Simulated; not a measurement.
# CaO (Fm-3m): Tl_Ca, q = 0, part 2 of 2

Wanted: the geometry of Tl_Ca at charge 0 in CaO (Fm-3m), and the states that it brings. We take a cell of 54 host atoms with 1 Ca taken out and 1 Tl put in.

Plane-wave PAW DFT, r2SCAN; relaxation and single points of a defect supercell.

So far: Set-up; Relaxing the atoms, r2SCAN.

## Step 3: Levels and charges at this geometry

Level of this step: plane-wave PAW DFT, r2SCAN; single point of a neutral defect supercell on the structure relaxed with r2SCAN; PAW set soft_1.

Defect states can disperse in a cell of this size, so the energy is taken again at a 2×2×2 shifted mesh, on the relaxed structure. This run also reports how far each state near the gap is spread, and the spin density at the nuclei.

The sampling is now a 2×2×2 shifted mesh.

q0_M1.point/input.yaml reads:

```yaml
crystal:
  checkpoint: "../q0_M1.relax.run"
  host: checkpoint
basis:
  ecutwfc: 500
  xc_grid: 2
hamiltonian:
  xc: r2scan
  pseudopotentials: { kind: paw, paw: { folder: soft_1 } }
kpoints:
  mp_grid: { grid: [2, 2, 2], shift: [0.5, 0.5, 0.5] }
magnetization:
  spin_polarized: true
  initial_magnetization: 1
  spin_locking: { lock_magnetization: hard }
scf:
  occupations: { method: fermi_dirac, width: 0.01 }
  max_iter: 100
output:
  forces: true
  eigenvalues: true
  charged_corrections:
    epsilon: 3.85
    static_epsilon: 16.67
    defect_position: [0.666667, 0.666667, 0.333333]
  eigenstates: { localisation: true }
  populations: true
  efg: {}
  band_densities: [{ bands: [v1, v1] }, { bands: [c1, c1] }]
  write_density: true
  write_potential: true
  volumetric_format: npy
  elf: true
checkpoint:
  read: "../q0_M1.relax.run"
  write: "../q0_M1.point.run"
  compress: false
  write_wavefunctions: false
  write_every: 100000
```

Launch:

```sh
dft run input.yaml --threads 4 --pin off --max-ram 15073MiB --backend cpu --events-out ev --progress --plain --runs-dir out
```

Numbers of over 12 decimals in the logs are rounded to 6 here.

Log:

```text
[...]
crystal.checkpoint: the structure is that of <dir>, a `relax` run, at its step 5: its result, under r2scan at a charge of 0 e; 54 atoms read, 0 with a starting moment; crystal.structure_sha256 for this input is
Tl: output.efg is read without spin–orbit coupling, which moves field gradients at and beside such atoms by some per cent and up to a factor of two; PAW files take it under magnetization.noncollinear and magnetization.spin_orbit
[...]
Crystal: 54 atoms, lattice volume = 744.345 Å³
Basis set: ecut = 500 eV, 18883 PW (Γ), exchange–correlation on 150×150×150 points (8 copies of the dense FFT grid, shifted against one another)
Bands: 272, of which v1, the nominal top of the filled ones, is band 218 counted from 1 (217 counted from 0)
Symmetry: 1 space group operations
[...]
k-points: 4 of 8 (time reversal used)
[...]
Stability of the state it starts from, as read at its close in the collinear treatment: not read, because the mixer in use, unlike msr1, does not test its closes by its own steps (another_mixer); its run was given moments
Starting moments: Σ|m| = 1 μB on 54 of 54 sites; this step starts from the density that it was given
[...]
SCF iter   8: F=-74273.531820 eV  HF=-74273.531820 eV  |F-HF|=2.76e-9  |Δ(HF+E_count)|=   1.95e-9  Δρ=6.89e-7 (↑6.72e-7 ↓6.89e-7)  dr2=9.58e-9  dr2_τ=1.91e-10  dr2_m=1.84e-10  M=1.000 μB ∫|m|=1.213 μB  ethr=9.70e-12  ⟨swp⟩=6.5  Hψ=9651  notcnv=0
SCF 1 converged in 8 iterations: F = -74273.531820 eV  dr2 = 9.58e-9
[...]
this state was not tested for a lower state beside it, because the mixer in use, unlike msr1, does not test its closes by its own steps (another_mixer; see scf.mixing.algorithm and scf.lower_state_search)
SCF converged after 8 iterations
Magnetization: 1.0000 μB (218.0000 up, 217.0000 down)
Absolute magnetization: 1.1894 μB (∫|ρ↑−ρ↓|, with the PAW one-centre terms)
[...]
Per-site moments (μB) at R_I (Å): [(0.00363661, 0.949705), (0.00101929, 0.986277), (-3.137739030259417e-5, 0.988305), [... 51 left out ...]
Free energy (F): -74273.531820 eV
[...]
Internal energy: -74273.531820 eV  (E = F + TS)
E sigma→0 (E₀):  -74273.531820 eV
Fermi energy:    9.626414 (↑ 10.733077, ↓ 8.698211) eV
[...]
--- Forces (eV/Å), atoms counted from 1 ---
  atom   1  Ca     0.00804554     0.00605676     0.00282175
  atom   2  O     -0.00596184    -0.00780297    -0.00062818
  [... 6 atoms left out ...]
  atom   9  Ca     0.00022545    -0.00250556    -0.00235590
  [... 5 atoms left out ...]
  atom  15  Ca    -0.00134767    -0.00160192    -0.00079524
  [... 12 atoms left out ...]
  atom  28  O      0.00879094     0.00284159    -0.01157799
  [... 3 atoms left out ...]
  atom  32  O      0.00959678    -0.00718290     0.00563211
  [... 1 atom left out ...]
  atom  34  O      0.01212452    -0.01007326    -0.00709606
  [... 9 atoms left out ...]
  atom  44  O     -0.01068925     0.00342844     0.00717166
  [... 1 atom left out ...]
  atom  46  O     -0.00579973     0.01677607    -0.00820373
  [... 3 atoms left out ...]
  atom  50  O     -0.00854274    -0.01024380     0.01020015
  atom  51  Tl     0.00141673    -0.00851467    -0.00215504
  [... 1 atom left out ...]
  atom  53  Ca     0.00090329     0.00025256    -0.00111901
  [... 1 atom left out ...]
  max |Σ_I F_I| component: 1.08e-1 eV/Å
--- PAW observables at the nuclei: V_zz in 10²¹ V/m², potentials from the cell's mean, atoms counted from 1 ---
  [... 16 lines on atoms farther from the defect left out ...]
  atom   9  Ca V_zz =    +0.563207   η = 0.4519   by run symmetry: allowed
            electrostatic potential = -2217.028277 V   contact ρ = 41614.011842 e/Å³   contact ρ_s (e/Å³): all electrons -0.019492, valence -0.020490
  [... 10 lines on atoms farther from the defect left out ...]
  atom  15  Ca V_zz =    +0.559594   η = 0.5332   by run symmetry: allowed
[...]
atom  28  O  V_zz =    +3.167505   η = 0.0013   by run symmetry: allowed
[...]
atom  32  O  V_zz =    +3.156959   η = 0.0016   by run symmetry: allowed
[...]
atom  34  O  V_zz =    +3.172559   η = 0.0017   by run symmetry: allowed
[...]
atom  44  O  V_zz =    +3.171876   η = 0.0011   by run symmetry: allowed
[...]
atom  46  O  V_zz =    +3.190210   η = 0.0020   by run symmetry: allowed
[...]
atom  50  O  V_zz =    +3.173454   η = 0.0012   by run symmetry: allowed
[...]
atom  51  Tl V_zz =    -0.052955   η = 0.2378   by run symmetry: allowed
[...]
atom  53  Ca V_zz =    +0.565657   η = 0.4992   by run symmetry: allowed
[...]
--- Band table (eV; the first three rows and the last of 8) ---
[...]
[... further k-points left out ...]
--- Löwdin populations: 54 sites ---
  site symbol       q [e]    m [muB]
     0     Ca      8.3319     0.0016
     1      O      7.3663     0.0012
  [... 6 atoms left out ...]
     8     Ca      8.3248     0.0009
  [... 5 atoms left out ...]
    14     Ca      8.3247     0.0009
  [... 12 atoms left out ...]
    27      O      7.2257     0.1093
  [... 3 atoms left out ...]
    31      O      7.2261     0.1094
  [... 1 atom left out ...]
    33      O      7.2257     0.1094
  [... 9 atoms left out ...]
    43      O      7.2256     0.1094
  [... 1 atom left out ...]
    45      O      7.2252     0.1095
  [... 3 atoms left out ...]
    49      O      7.2255     0.1095
    50     Tl     12.7575     0.3136
  [... 1 atom left out ...]
    52     Ca      8.3248     0.0009
  [... 1 atom left out ...]
  spilling = 0.017492 (of n_electrons = 435.000000)
--- Band densities, each state counted as filled ---
  window                                       electrons  max residual (eV)  cut levels
  bands: [v1, v1]                    1.000000 + 1.000000             8.5e-5           0
  bands: [c1, c1]                    1.000000 + 1.000000             1.2e-4           0
```

Wall time 4.4 min (4 threads of Arm Neoverse V1, shared host); peak memory 5.3 GiB; 16 min of CPU time.

In the SCF lines HF is the Harris–Foulkes energy and dr2 the Hartree energy of the density residual, in eV; the loop may stop once dr2 is under the threshold and the program's other checks hold. Hψ counts applications of the Hamiltonian.

Under r2SCAN at a 2×2×2 shifted mesh the largest force component on this structure is 0.02 eV/Å.

States next to the filling edge at the first k-point, on the run's own zero (eigenstates.tsv). The participation number counts the atoms that a state is spread over, of 54; bands count from 0.

| spin | band | energy (eV) | occupation | participation | largest share on | share |
| --- | --- | --- | --- | --- | --- | --- |
| down | 211 | 7.178 | 1.00 | 26.3 | O4 | 0.06 |
| down | 212 | 7.310 | 1.00 | 28.7 | O40 | 0.05 |
| down | 213 | 7.318 | 1.00 | 13.7 | O34 | 0.16 |
| down | 214 | 7.318 | 1.00 | 13.7 | O50 | 0.14 |
| down | 215 | 7.498 | 1.00 | 28.3 | O28 | 0.05 |
| down | 216 | 7.498 | 1.00 | 28.3 | O34 | 0.06 |
| down | 217 | 9.891 | 0.00 | 6.7 | Tl51 | 0.30 |
| down | 218 | 12.315 | 0.00 | 44.2 | Ca5 | 0.03 |
| down | 219 | 12.365 | 0.00 | 43.8 | Ca5 | 0.03 |
| down | 220 | 12.365 | 0.00 | 43.8 | Ca5 | 0.03 |
| down | 221 | 12.823 | 0.00 | 42.2 | Ca11 | 0.04 |
| up | 212 | 7.165 | 1.00 | 25.6 | O18 | 0.07 |
| up | 213 | 7.165 | 1.00 | 25.5 | O4 | 0.06 |
| up | 214 | 7.291 | 1.00 | 27.0 | O20 | 0.05 |
| up | 215 | 7.453 | 1.00 | 28.2 | O26 | 0.04 |
| up | 216 | 7.453 | 1.00 | 28.2 | O26 | 0.04 |
| up | 217 | 9.308 | 1.00 | 6.7 | Tl51 | 0.30 |
| up | 218 | 12.310 | 0.00 | 44.5 | Ca5 | 0.03 |
| up | 219 | 12.363 | 0.00 | 43.9 | Ca5 | 0.03 |
| up | 220 | 12.363 | 0.00 | 43.9 | Ca5 | 0.03 |
| up | 221 | 12.802 | 0.00 | 41.7 | Ca15 | 0.04 |
| up | 222 | 12.844 | 0.00 | 42.8 | Ca1 | 0.04 |

Under r2SCAN at the first k-point of a 2×2×2 shifted mesh, the highest filled state is spin up, spread over 7 of 54 atoms, and the lowest empty one, 0.58 eV above it, is spin down, spread over 7 of 54 atoms.

Valence electrons by atom (Löwdin), nearest atoms first, with the excess over far atoms of the same element, which can also hold differences between inequivalent host sites (the log counts sites from 0):

| atom | distance from the centre (Å) | electrons | excess |
| --- | --- | --- | --- |
| Tl51 | 0.01 | 12.757 | - |
| O46 | 2.50 | 7.225 | -0.142 |
| O50 | 2.50 | 7.226 | -0.141 |
| O44 | 2.51 | 7.226 | -0.141 |
| O34 | 2.51 | 7.226 | -0.141 |
| O28 | 2.52 | 7.226 | -0.141 |
| O32 | 2.52 | 7.226 | -0.141 |
| Ca15 | 3.38 | 8.325 | -0.010 |

The largest moments in the atoms' spheres: Tl51 0.19, O50 0.11, O46 0.11, O44 0.11, O32 0.11, O34 0.11 μB.

Contact couplings A = (2/3) μ0 ge μB gN μN ρs / (2S h), for each element's most abundant magnetic isotope:

| atom | isotope | distance from the centre (Å) | contact spin density (e/Å³) | A (MHz) |
| --- | --- | --- | --- | --- |
| Tl51 | 205Tl | 0.01 | 243 | 94528.4 |
| O46 | 17O | 2.50 | 0.600 | -53.9 |
| O50 | 17O | 2.50 | 0.600 | -53.9 |
| O44 | 17O | 2.51 | 0.599 | -53.9 |
| O34 | 17O | 2.51 | 0.599 | -53.8 |
| O28 | 17O | 2.52 | 0.599 | -53.8 |
| O32 | 17O | 2.52 | 0.599 | -53.8 |
| Ca1 | 43Ca | 4.81 | 0.106 | -4.7 |
| Ca7 | 43Ca | 4.81 | 0.106 | -4.7 |
| Ca23 | 43Ca | 4.81 | 0.106 | -4.7 |

Spin density in the ac plane at fractional y = 0.667, through the centre, with atoms of Ca and Tl within 0.45 Å of it.

Values in units of 1e-2 e/Å³, 13 rows by 16 columns, each cell a mean:
```
-0.1  0.0  0.0  0.0  0.0  0.0  0.0  0.0  0.0  0.0 -0.1 -0.1  0.0  0.0  0.0  0.0
 0.0  0.0  0.0  0.0  0.0  0.0  0.0  0.0  0.0  0.0  0.0  0.0  0.0  0.0  0.0  0.0
 0.0  0.0  0.0  0.0  0.0  0.0  0.0  0.0  0.0  0.0  0.0  0.0  0.0  0.0  0.0  0.0
 0.0  0.0  0.0  0.0 -0.1  0.0  0.0  0.0  0.0  0.0 -0.1  0.0  0.0  0.0  0.0  0.0
 0.0  0.0  0.0  0.0  0.0  0.0  0.0  0.0  0.0  0.0  0.0  0.0  0.0  0.0  0.0  0.0
 0.0  0.0  0.0  0.0  0.0  0.0  0.0 -0.1 -0.1 -0.1 -0.1  0.0  0.0  0.0  0.0  0.0
 0.0  0.0  0.0  0.0  0.0  0.0 -0.1  0.0  0.6  1.4  1.0  0.1 -0.1  0.0  0.0  0.0
 0.0  0.0  0.0  0.0  0.0  0.0 -0.1  0.0  2.0  4.1  2.6  2.9  0.5 -0.1  0.0  0.0
-0.1  0.0  0.0  0.0 -0.1 -0.1  0.0  0.0  1.2  3.5 -5.9 -1.3  3.2  0.3 -0.1  0.0
 0.0  0.0  0.0  0.0  0.0  0.0  0.0 -0.1  0.0  1.7  3.0  2.4  4.0  0.8 -0.1  0.0
 0.0  0.0  0.0  0.0  0.0  0.0  0.0  0.0 -0.1 -0.1  0.6  1.6  1.5  0.4 -0.1 -0.1
 0.0  0.0  0.0  0.0  0.0  0.0  0.0  0.0  0.0  0.0 -0.1 -0.1 -0.1 -0.1 -0.1  0.0
 0.0  0.0  0.0  0.0  0.0  0.0  0.0  0.0  0.0  0.0  0.0  0.0  0.0 -0.1  0.0  0.0
```
Columns run along a (10.2 Å), rows up along c (10.2 Å). Atoms in or near the plane, at fractional coordinates: Ca at (0.00, 0.00), Ca at (0.00, 0.33), Ca at (0.00, 0.67), Ca at (0.33, 0.00), Ca at (0.33, 0.33), Ca at (0.33, 0.67), Ca at (0.67, 0.00), Tl at (0.67, 0.33), Ca at (0.67, 0.67).

ELF in the ac plane at fractional y = 0.667, through the centre, with atoms of Ca and Tl within 0.45 Å of it. It is the smooth field of the valence electrons, not physical close to the nuclei.

Ten even steps from '_' (0.03) to '@' (0.85), each cell a mean:
```
@@@@@@--______--@@@@@@@@%%..______++@@@@@@@@++______..##@@
@@@@%%--____..__::##@@@@##..__..____==%%@@@@++____..__..**
::----..____::..____::--::____..::..__..----..____....____
__________________________________________________________
____....________________....______________......__________
==____::..__..**##**::__..::____--**##++..__....____==####
@@**..______--%%@@@@@@++________++@@@@@@%%--______..##@@@@
@@@@##______..%%@@@@@@@@==______--@@@@@@@@%%::______**@@@@
@@@@@@--______--@@@@@@@@%%..______++@@@@@@@@**______..##@@
@@@@%%--____..__::##@@@@##..________==%%@@@@++____..__..**
::----..____::..____::==::______..____..----..____....____
________________________________....______________________
____....______________________..::--::::..________________
==____::..__..**##**::______..::====--==--....______==####
@@**..______--%%@@@@@@++____..::==::....----::____..##@@@@
@@@@##______..%%@@@@@@@@==____::==::______----..____**@@@@
@@@@@@--______--@@@@@@@@%%..____::==::____::==::____..##@@
@@@@%%--____..__::##@@@@##..____..::----::--==--..____..**
::----..____::..____::--::______....::----==--::..________
________________________________________........__________
____....________________....________________..____________
==____::..__..++##**::__..::____--**##++..__________==####
@@**..______--%%@@@@@@++________++@@@@@@%%--______..##@@@@
@@@@##______..%%@@@@@@@@==______--@@@@@@@@%%::______**@@@@
```
Columns run along a (10.2 Å), rows up along c (10.2 Å). Atoms in or near the plane, at fractional coordinates: Ca at (0.00, 0.00), Ca at (0.00, 0.33), Ca at (0.00, 0.67), Ca at (0.33, 0.00), Ca at (0.33, 0.33), Ca at (0.33, 0.67), Ca at (0.67, 0.00), Tl at (0.67, 0.33), Ca at (0.67, 0.67).

Valence density in the ac plane at fractional y = 0.667, through the centre, with atoms of Ca and Tl within 0.45 Å of it. It is the smooth field of the valence electrons, not physical close to the nuclei.

Ten even steps from '_' (0.1 e/Å³) to '@' (6.4 e/Å³), each cell a mean:
```
%%##--__________::##%%++..________..==%%%%==..________..++
----::____________..----..____________::--::____________..
__________________________________________________________
__________________________________________________________
__________________________________________________________
________________....______________....________________....
==..__________::++++--____________--++++::__________..==**
@@++..________..**@@%%==__________--##@@##::________..==@@
%%##--__________::##%%++..__________==##%%==..________..++
----..____________..----..____________::--::____________..
__________________________________________________________
__________________________________________________________
__________________________________________________________
________________....______________..::..______________....
==..__________::++++--__________..--**++--__________..==**
@@++..________..**@@%%==__________--##@@##--________..==@@
%%##--__________::##%%++..________..==##%%==..________..++
----::____________..----..__________..--==--..__________..
__________________________________________..______________
__________________________________________________________
__________________________________________________________
________________....______________....________________....
==..__________::++++--____________--++++::__________..==**
@@++..________..**@@%%==__________--##@@##::________..==@@
```
Columns run along a (10.2 Å), rows up along c (10.2 Å). Atoms in or near the plane, at fractional coordinates: Ca at (0.00, 0.00), Ca at (0.00, 0.33), Ca at (0.00, 0.67), Ca at (0.33, 0.00), Ca at (0.33, 0.33), Ca at (0.33, 0.67), Ca at (0.67, 0.00), Tl at (0.67, 0.33), Ca at (0.67, 0.67).

From the caveats of place-levels on the r2SCAN run of this state at a 2×2×2 shifted mesh, each cut to its opening words:

- charge 0 (1 μB): its alignment with the host at atomic sites is doubtful: the cell is too small to show whether the defect's potential has decayed: take a larger one
- charge 0 (1 μB): flagged: stability check not made

## Step 4: What came out

| Quantity | Value |
| --- | --- |
| charge | 0 |
| total moment | 1.00 μB, locked in the input |
| energy gained in the first finished relaxation of this state as set up | 0.97 eV, from the randomly displaced start |
| largest displacement from the ideal sites | 0.11 Å |
| neighbours of Tl51 | O 2.51, O 2.51, O 2.51, O 2.51, O 2.51, O 2.51 Å |
| move of Tl51 off its site | 0.00 Å |
| highest filled state at the first k-point | spin up, spread over 7 of 54 atoms |
| lowest empty state at the first k-point | 0.58 eV above it, spin down, spread over 7 of 54 atoms |
| largest moment in an atom's sphere | 0.19 μB on Tl51 |
| largest contact hyperfine coupling | 94528 MHz (205Tl, Tl51) |

**Reading.** At charge 0 the cell relaxes by 0.97 eV from its start (a figure that depends in part on that start) in its first finished relaxation; after the last one (r2SCAN) atoms stand up to 0.11 Å from the ideal sites; at the first k-point the highest filled state is spread over 7 of 54 atoms and the lowest empty one lies 0.58 eV above it. place-levels (r2SCAN) holds charge 0 at 1 μB, and puts (+1/0) at 2.08 eV and (0/−1) at 2.18 eV above the valence top, with a gap of 4.20 eV. The energy fell by 0.973 eV from the randomly displaced start; against the sites as typed, O32 ends farthest off, by 0.11 Å, once the mean shift is taken out. Limits: r2SCAN makes the gap too small and tends to spread out bound carriers; spin–orbit coupling, which can matter with heavy atoms, is left out.

[Logs are printed without paths, hosts, clocks, repeated set-up lines and the standing remarks that a program may print on its own settings, such as how far it seeks lower states.]

[Hosts, paths, dates, database ids (printed as entryN), source tags and the programs' standing remarks are cut or masked in the printed files.]

[A defect's name tells the site on which it was built; relaxed atoms can leave that site.]

[For some hosts the program warned that the k-mesh of the response run may be too coarse for force constants and the static dielectric constant; such warnings are not shown here.]
